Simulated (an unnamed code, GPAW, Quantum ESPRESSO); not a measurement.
# The (001) face of hcp Mg (6-atom slab): surface electronic structure, part 7 of 9

How far below the vacuum do the levels of the (001) face of hcp Mg (6-atom slab) lie, and where along the normal do they sit?

From the literature, measured:
- Work function, clean Mg(0001) work function: 3.84 eV (clean Mg surface, quoted literature value; literature value quoted for comparison; surface orientation of the measured sample not stated explicitly). Quoted in “O adsorption and incipient oxidation of the Mg(0001) surface”, 2003, arxiv:cond-mat/0307038.
- Relaxation, expansion of first interlayer distance relative to bulk spacing: 1.7 % (clean Mg(0001), quoted literature value; literature value quoted for comparison; temperature not stated). Quoted in “O adsorption and incipient oxidation of the Mg(0001) surface”, 2003, arxiv:cond-mat/0307038.

unnamed code, Quantum ESPRESSO 7.5 and GPAW 26.7.0; DFT, PBE, plane-wave PAW, default files, scalar-relativistic (the session's first sound run).

So far, work function, upper face (eV): step 3 (relaxation, PBE) 3.71; step 4 (layer-resolved bands, DOS and potential, PBE) 3.72; step 5 (with PBEsol) 3.76; step 7 (Quantum ESPRESSO: planar potential) 3.71.

## (10) The same cell in GPAW

This step: DFT, PBE, PAW datasets of GPAW, plane waves, scalar-relativistic (GPAW 26.7.0).

GPAW, with its own PAW datasets and plane waves, is a further check on the main run's cell.

File run.py:

```python
import json
import numpy as np
from ase import Atoms
from ase.parallel import paropen
from gpaw import GPAW, PW, FermiDirac, Mixer, MixerDif, setup_paths

atoms = Atoms(['Mg', 'Mg', 'Mg', 'Mg', 'Mg', 'Mg'],
              cell=[[3.2093, 0.0, 0.0], [-1.60465, 2.779335, 0.0], [0.0, 0.0, 26.02575]],
              scaled_positions=[[0.333333, 0.666667, 0.749548], [0.666667, 0.333333, 0.648925], [0.333333, 0.666667, 0.550049], [0.666667, 0.333333, 0.449951], [0.333333, 0.666667, 0.351075], [0.666667, 0.333333, 0.250452]],
              pbc=(True, True, True))
params = dict(mode=PW(420),
              xc='PBE',
              kpts={'size': (12, 12, 1), 'gamma': True},
              occupations=FermiDirac(0.05),
              nbands=-9,
              maxiter=200,
              txt='gs.txt',
              mixer=Mixer(0.05, 8, 80))
atoms.calc = calc = GPAW(**params)
atoms.get_potential_energy()
ef = calc.get_fermi_level()
nk, ns = len(calc.get_ibz_k_points()), calc.get_number_of_spins()
out = dict(free=atoms.get_potential_energy(force_consistent=True), ef=ef, nel=calc.get_number_of_electrons(), cell=atoms.cell[:], frac=atoms.get_scaled_positions(wrap=False),
           eig=[[calc.get_eigenvalues(k, s) for k in range(nk)] for s in range(ns)], forces=atoms.get_forces(apply_constraint=False))
out['v'] = calc.get_electrostatic_potential().mean(axis=(0, 1))
out['site_potential'] = calc.get_atomic_electrostatic_potentials()
dos = calc.dos(shift_fermi_level=False)
e = ef + np.arange(-30, 12, 0.05)
out['e'], out['dos'] = e - ef, dos.raw_dos(e, width=0.15)
kpts = [[0.333333, 0.333333, 0.0], [0.316667, 0.316667, 0.0], [0.3, 0.3, 0.0], [0.283333, 0.283333, 0.0], ..., [0.35, 0.3, 0.0]]  # list cut here
bands = calc.fixed_density(kpts=kpts, symmetry='off', txt='bands.txt', convergence={'bands': -2})
out['band_e'] = [[bands.get_eigenvalues(k, s) for k in range(len(kpts))] for s in range(ns)]
bands.write('bands.gpw', mode='all')
with paropen('out.json', 'w') as f:
    json.dump(out, f, default=lambda a: a.tolist())
```

On the command line:

```
$ OMP_NUM_THREADS=1 mpirun -n 4 gpaw python run.py > run.log
```

Numbers of over 12 decimals in the logs are rounded to 6 here.

Output:

```text
__  _  _
 | _ |_)|_||  |
 |__||  | ||/\| - 26.7.0

units:  Angstrom and eV
cores:  4
OpenMP: True

Versions:

Paths:

Git-hashes:

OMP_NUM_THREADS: 1

Environment variables:
  GPAW_CPUPY:          False
  GPAW_DEBUG:          False
  GPAW_MPI_BACKEND:    cgpaw
  GPAW_MPI_OPTIONS:    None
  GPAW_NO_C_EXTENSION: False
  GPAW_NO_GPU_MPI:     False
  GPAW_TRACE:          False
  GPAW_USE_GPUS:       False

Input parameters:
  mode=PW(ecut=420.0),
  kpts=MonkhorstPack(size=(12, 12, 1), gamma=True),
  maxiter=200,
  mixer=Pulay(name='pulay', nmaxold=8, beta=0.05, weight=80, sigma=0.015, g_ss=None),
  nbands=-9,
  occupations=Occupations(name='fermi-dirac', width=0.05, fixmagmom=False),
  xc=XC(name='PBE')

Diagonalizing LCAO Hamiltonian
Converting LCAO to pw mode

        Mg

           Mg

        Mg

           Mg

        Mg

           Mg

Atoms  # Å, Bohr magnetons
|   | symbol |         x |        y |         z |    initial magnetic moments |
|---|--------|-----------|----------|-----------|-----------------------------|
| 0 |     Mg | -0.000002 | 1.852891 | 19.507549 | ( 0.0000,  0.0000,  0.0000) |
| 1 |     Mg |  1.604652 | 0.926444 | 16.888760 | ( 0.0000,  0.0000,  0.0000) |
| 2 |     Mg | -0.000002 | 1.852891 | 14.315438 | ( 0.0000,  0.0000,  0.0000) |
| 3 |     Mg |  1.604652 | 0.926444 | 11.710312 | ( 0.0000,  0.0000,  0.0000) |
| 4 |     Mg | -0.000002 | 1.852891 |  9.136990 | ( 0.0000,  0.0000,  0.0000) |
| 5 |     Mg |  1.604652 | 0.926444 |  6.518201 | ( 0.0000,  0.0000,  0.0000) |

Unit cell  # Å
| periodic |         x |        y |         z |   lengths |     angles |
|----------|-----------|----------|-----------|-----------|------------|
|      yes |  3.209300 | 0.000000 |  0.000000 |  3.209300 |  90.000000 |
|      yes | -1.604650 | 2.779335 |  0.000000 |  3.209300 |  90.000000 |
|      yes |  0.000000 | 0.000000 | 26.025750 | 26.025750 | 120.000003 |

Number of symmetries: 2
Symmetry operations  # r_c * U_cc + t_c -> r_c
|   | kind |            matrix            |
|---|------|------------------------------|
| 0 |  E   |  1, 0, 0,  0, 1, 0,  0, 0, 1 |
| 1 |  i   | -1, 0, 0,  0,-1, 0,  0, 0,-1 |

BZ-sampling:
  Number of BZ points: 144
  Number of IBZ points: 74

  Monkhorst-Pack size: [12, 12, 1]
  Monkhorst-Pack shift: [0.041667, 0.041667, 0.0]

K-points  # in reciprocal-cell coordinates
|     |                                coordinates |     weight |
|-----|--------------------------------------------|------------|
|   0 | ( -0.00000000,  -0.00000000,   0.00000000) | 0.00694444 |
|   1 | ( -0.00000000,   0.08333333,   0.00000000) | 0.01388889 |
|   2 | ( -0.00000000,   0.16666667,   0.00000000) | 0.01388889 |
|   3 | ( -0.00000000,   0.25000000,   0.00000000) | 0.01388889 |
|   4 | ( -0.00000000,   0.33333333,   0.00000000) | 0.01388889 |
|   5 | ( -0.00000000,   0.41666667,   0.00000000) | 0.01388889 |
|   6 | ( -0.00000000,   0.50000000,   0.00000000) | 0.00694444 |
|   7 | (  0.08333333,  -0.41666667,   0.00000000) | 0.01388889 |
|   8 | (  0.08333333,  -0.33333333,   0.00000000) | 0.01388889 |
|   9 | (  0.08333333,  -0.25000000,   0.00000000) | 0.01388889 |
| ... |                                            |            |
|  73 | (  0.50000000,   0.50000000,   0.00000000) | 0.00694444 |

Plane wave coefficients: 4635
Cutoff: 420.0 eV

Spin-components: 1 (collinear spins)
Bands:           39
Projectors:      30
Spin-degeneracy: 2
Datatype:        complex128

  Storage: CPU
  Wave functions: 214_025_760 bytes (53_506_440 per core)
  Projectors: 109_756_800 bytes (27_439_200 per core)

Parallelization:
  kpt:    4
  domain: 1
  band:   1

Density:
  Valence electrons: 60.0
  Components: 1
  Grid points: [ 16  16 125]
  Charge: 0.0  # |e|

Potential:
  Grid points: [ 16  16 125]

species:
  Mg:
    name:    Magnesium
    Z:       12.0
    valence: 10
    core:    2
    charge:  0.0  # [|e|]
    file:    Mg.PBE.gz
    compensation charges:
      type: gauss
      rc: 0.33  # [Å]
      lmax: 2
    cutoffs:
      filter: 1.86  # [Å]
      core: 0.54  # [Å]
    projectors
    | kind |    occ | energy [eV] | rcut [Å] |
    |------|--------|-------------|----------|
    |   2s |  2.000 |     -79.840 |    1.090 |
    |   3s |  2.000 |      -4.705 |    1.090 |
    |   2p |  6.000 |     -46.613 |    1.085 |
    |   3p |  0.000 |      -1.330 |    1.085 |
    |    d |        |       0.000 |    1.037 |

    Using partial waves for Mg as LCAO basis

Reference energy: -32697.869332  # eV

eigensolver:
  PPCG
  Converge bands: occupied
  niter=2

density mixing:
  Pulay-Mixer
  Linear mixing parameters: 0.05
  Old densities: 8
  Fourier metric: weight=80, sigma=0.015

occupation numbers:
  Fermi-Dirac:
    width: 0.0500  # eV

poisson solver:
  ecut: 3360.0  # eV

xc functional:
  name: PBE with 2 nearest neighbor stencil

convergence criteria:
- Maximum [total energy] change in last 3 cyles: 0.0005 eV / valence electron
- Maximum integral of absolute [dens]ity change: 0.0001 electrons / valence electron
- Maximum integral of absolute [eigenst]ate change: 4e-08 eV^2 / valence electron
maximum number of iterations: 200

SCF iterations
|iter     |      energy | eigst |  dens |
|---------|-------------|-------|-------|
|iter:   1|   -8.914684 | +0.02 |       |
|iter:   2|   -8.890301 | -1.71 | -1.51 |
|iter:   3|   -8.878333 | -2.55 | -1.55 |
|iter:   4|   -8.861464c| -2.57 | -1.57 |
|iter:   5|   -8.885036c| -2.55 | -1.71 |
|iter:   6|   -8.886040c| -2.27 | -1.86 |
|iter:   7|   -8.865452c| -3.10 | -2.20 |
|iter:   8|   -8.865658c| -3.89 | -2.77 |
|iter:   9|   -8.865097c| -4.13 | -2.82 |
|iter:  10|   -8.864796c| -4.60 | -3.25 |
|iter:  11|   -8.864780c| -5.68 | -3.71 |
|iter:  12|   -8.864779c| -6.22 | -4.16c|
|iter:  13|   -8.864782c| -6.63 | -4.27c|
|iter:  14|   -8.864782c| -7.37 | -4.85c|
|iter:  15|   -8.864782c| -7.69c| -5.22c|

Converged in 15 steps
Energy contributions relative to reference atoms: (reference = -32697.869332)

Energy contributions:
  Kinetic:         -10.566997
  Coulomb:          16.948810
  Zero:             -0.151766
  External:          0.000000
  Xc:              -15.078801
  Entropy:          -0.032058
  Spinorbit:         0.000000
  ----------------------------
  Free energy:      -8.880811
  Extrapolated:     -8.864782

dipole moment: (0.000000, 0.000000, 0.000000)  # |e|*Ang

Fermi level: 0.651
Eigenvalues  # (at kpt = [-0.000, -0.000, 0.000])
| band index |      eig [eV] | occ [0-2] |
|------------|---------------|-----------|
|          0 |       -75.653 |     2.000 |
|        ... |               |           |
|         23 |       -42.177 |     2.000 |
|         24 |        -6.076 |     2.000 |
|         25 |        -5.678 |     2.000 |
|         26 |        -5.026 |     2.000 |
|         27 |        -4.169 |     2.000 |
|         28 |        -3.047 |     2.000 |
|         29 |        -1.699 |     2.000 |
|         30 |        -0.499 |     2.000 |
|         31 |         1.200 |     0.000 |
|         32 |         2.641 |     0.000 |
|         33 |         3.840 |     0.000 |
|         34 |         4.156 |     0.000 |
|         35 |         5.743 |     0.000 |
|         36 |         5.870 |     0.000 |
|         37 |         8.227 |     0.000 |
|         38 |         8.307 |     0.000 |

No gap
No difference between direct/indirect transitions

Forces  # eV/Ang
|        x |        y |        z |
|----------|----------|----------|
|  0.00000 | -0.00000 |  0.00143 |  # Mg   0
| -0.00000 |  0.00000 | -0.01098 |  # Mg   1
|  0.00000 | -0.00000 | -0.04285 |  # Mg   2
| -0.00000 |  0.00000 |  0.04285 |  # Mg   3
|  0.00000 | -0.00000 |  0.01098 |  # Mg   4
| -0.00000 |  0.00000 | -0.00143 |  # Mg   5

  Init:     2.226  # ╸
  Forces:   0.478  #

Max RSS: 351.141  # MiB
```

Numbers from this step:

* free energy: -8.881 eV
* Fermi energy: 0.6508 eV
* DOS at the Fermi level: 3.769 states/eV/cell

A(k,E), total over k along the path and E. Zero: Fermi level.

Values in eV⁻¹, 12 rows by 16 columns, each cell a mean:
```
2.7 4.0 1.6 1.0 0.4 0.8 1.1 1.0 0.4 0.7 1.6 2.0 1.4 0.6 1.8 2.6
2.3 2.6 0.9 0.4 0.9 0.9 0.4 0.7 1.1 0.5 1.2 2.5 1.8 2.2 2.3 2.8
5.6 1.6 1.0 0.9 0.3 0.3 0.8 0.5 0.1 0.7 0.8 1.6 2.4 2.2 1.8 4.3
2.6 1.1 0.7 0.9 0.9 0.9 0.3 0.6 1.1 0.7 0.9 1.7 1.9 2.2 3.2 4.1
1.0 1.5 1.0 0.7 1.0 0.4 0.9 0.6 0.7 0.9 0.8 1.0 3.1 3.9 3.3 0.4
0.1 1.6 1.1 0.9 0.5 1.0 1.1 1.1 0.6 0.8 1.0 1.4 2.0 1.0 0.2 0.1
0.0 0.8 1.4 1.0 0.9 0.8 0.3 0.5 1.1 0.8 1.2 1.7 0.2 0.1 0.0 0.0
0.0 0.1 1.5 1.3 1.1 0.6 1.0 0.8 0.8 1.2 1.6 0.7 0.0 0.0 0.0 0.0
0.0 0.0 0.4 1.7 1.3 1.2 1.1 1.2 1.2 1.6 1.3 0.1 0.0 0.0 0.0 0.0
0.0 0.0 0.0 0.6 1.8 1.6 1.2 1.3 1.7 1.5 0.1 0.0 0.0 0.0 0.0 0.0
0.0 0.0 0.0 0.0 0.5 1.7 2.1 2.0 1.1 0.1 0.0 0.0 0.0 0.0 0.0 0.0
0.0 0.0 0.0 0.0 0.0 0.1 0.2 0.1 0.1 0.0 0.0 0.0 0.0 0.0 0.0 0.0
```
Columns: k along the path (Å⁻¹) from 0 to 3.09; rows upwards: E (eV) from -7.7 to 2.24.

Peaks of A(k,E) at the labelled points: for each region the eleven nearest the zero at most, each over 6 % of that point's highest, and the highest may be left out; weight and spread sum the levels within three half widths or 0.3 eV, so near peaks share levels. Peaks of the spectral function, the first 40 of 63 rows:

| point | weight on | E (eV) | A (1/eV) | weight near the peak | rms spread of levels (eV) |
| --- | --- | --- | --- | --- | --- |
| K | total | -0.46 | 12.64 | 3 | 0.004 |
| K | total | -0.12 | 12.64 | 3 | 0.01 |
| K | total | 0.42 | 10.46 | 3 | 0.039 |
| K | total | 1.28 | 4.275 | 1 | 0 |
| K | total | 1.88 | 8.167 | 2 | 0 |
| K | top | -0.46 | 0.559 | 0.116 | 0.004 |
| K | top | -0.12 | 1.428 | 0.341 | 0.01 |
| K | top | 0.42 | 2.906 | 0.832 | 0.037 |
| K | top | 1.28 | 1.042 | 0.248 | 0 |
| K | top | 1.88 | 1.433 | 0.349 | 0 |
| K | middle | -0.46 | 3.591 | 0.891 | 0.004 |
| K | middle | -0.12 | 0.892 | 0.167 | 0.007 |
| K | middle | 0.44 | 1.746 | 0.534 | 0.041 |
| K | middle | 1.28 | 0.348 | 0.075 | 0 |
| K | middle | 1.88 | 1.103 | 0.269 | 0 |
| Γ | total | -6.72 | 4.143 | 1 | 0 |
| Γ | total | -6.32 | 4.162 | 1 | 0 |
| Γ | total | -5.68 | 4.102 | 1 | 0 |
| Γ | total | -4.82 | 4.06 | 1 | 0 |
| Γ | total | -3.7 | 4.029 | 1 | 0 |
| Γ | total | -2.36 | 3.966 | 1 | 0 |
| Γ | total | -1.14 | 3.965 | 1 | 0 |
| Γ | total | 0.54 | 3.957 | 1 | 0 |
| Γ | total | 2 | 3.968 | 1 | 0 |
| Γ | top | -6.72 | 0.198 | 0.042 | 0 |
| Γ | top | -6.32 | 0.571 | 0.139 | 0 |
| Γ | top | -5.68 | 0.91 | 0.224 | 0 |
| Γ | top | -4.82 | 0.963 | 0.238 | 0 |
| Γ | top | -3.7 | 0.818 | 0.203 | 0 |
| Γ | top | -2.36 | 0.833 | 0.21 | 0 |
| Γ | top | -1.14 | 0.891 | 0.225 | 0 |
| Γ | top | 0.54 | 0.954 | 0.241 | 0 |
| Γ | top | 2 | 1.113 | 0.281 | 0 |
| Γ | middle | -6.72 | 1.186 | 0.298 | 0 |
| Γ | middle | -6.34 | 0.147 | 0.021 | 0 |
| Γ | middle | -5.68 | 1.005 | 0.25 | 0 |
| Γ | middle | -4.82 | 0.282 | 0.067 | 0 |
| Γ | middle | -3.7 | 0.825 | 0.206 | 0 |
| Γ | middle | -2.36 | 0.422 | 0.106 | 0 |
| Γ | middle | -1.14 | 0.486 | 0.123 | 0 |

The planar mean, electrostatic potential oscillates, so the rows of the table below give means over windows of 2.6 Å about each position, cut where the curve ends. Its maxima inside the range that stand out by 2 % of the span (Å: eV): 7.8: 1.02, 10.4: 0.933, 13.0: 1.03, 15.6: 0.933, 18.2: 1.02. Its minima: 6.6: -9.89, 9.2: -9.90, 11.7: -9.88, 14.4: -9.88, 16.9: -9.90, 19.5: -9.89.

From the Fermi level. Table of planar mean, electrostatic potential by z; means over each step:

| z (Å) | planar mean, electrostatic potential (eV) |
| --- | --- |
| 1.30 | 3.71 |
| 3.90 | 3.39 |
| 6.50 | -3.44 |
| 9.10 | -3.45 |
| 11.70 | -3.47 |
| 14.30 | -3.47 |
| 16.90 | -3.45 |
| 19.50 | -3.45 |
| 22.10 | 3.37 |
| 24.70 | 3.71 |

The DOS has structure finer than the step of the table below, so its rows give means over 0.5 eV, whole bins alone (the curve runs from -8 to 2.5 eV). Peaks (eV: height): -2.00: 3.08, -1.60: 2.72, -0.80: 3.14, 0.00: 3.77, 1.10: 3.89, 1.40: 3.48, 1.90: 4.36.

The DOS by E, zero at the Fermi level; means over each step:

| E (eV) | DOS (states/eV/cell) |
| --- | --- |
| -7.5 | 0 |
| -7.0 | 0.0289 |
| -6.5 | 0.411 |
| -6.0 | 0.761 |
| -5.5 | 1.01 |
| -5.0 | 1.20 |
| -4.5 | 1.45 |
| -4.0 | 1.77 |
| -3.5 | 1.53 |
| -3.0 | 2.20 |
| -2.5 | 1.81 |
| -2.0 | 2.48 |
| -1.5 | 2.41 |
| -1.0 | 2.89 |
| -0.5 | 2.41 |
| 0.0 | 3.07 |
| 0.5 | 2.26 |
| 1.0 | 3.38 |
| 1.5 | 3.20 |
| 2.0 | 3.29 |

Levels are drawn here with a half width of 0.08 eV, so heights of A(k,E) don't compare between steps with other widths.

(Part 7 of 9 ends here.)

[Logs are printed without paths, hosts, clocks, repeated set-up lines and the standing remarks that a program may print on its own settings, such as how far it seeks lower states.]

[Hosts, paths, dates, database ids (printed as entryN), source tags and the programs' standing remarks are cut or masked in the printed files.]

[Maps of the electrostatic potential energy from the unnamed code leave out the sawtooth potential of an applied field or a dipole correction, so their vacuum need not be flat; work functions include it.]
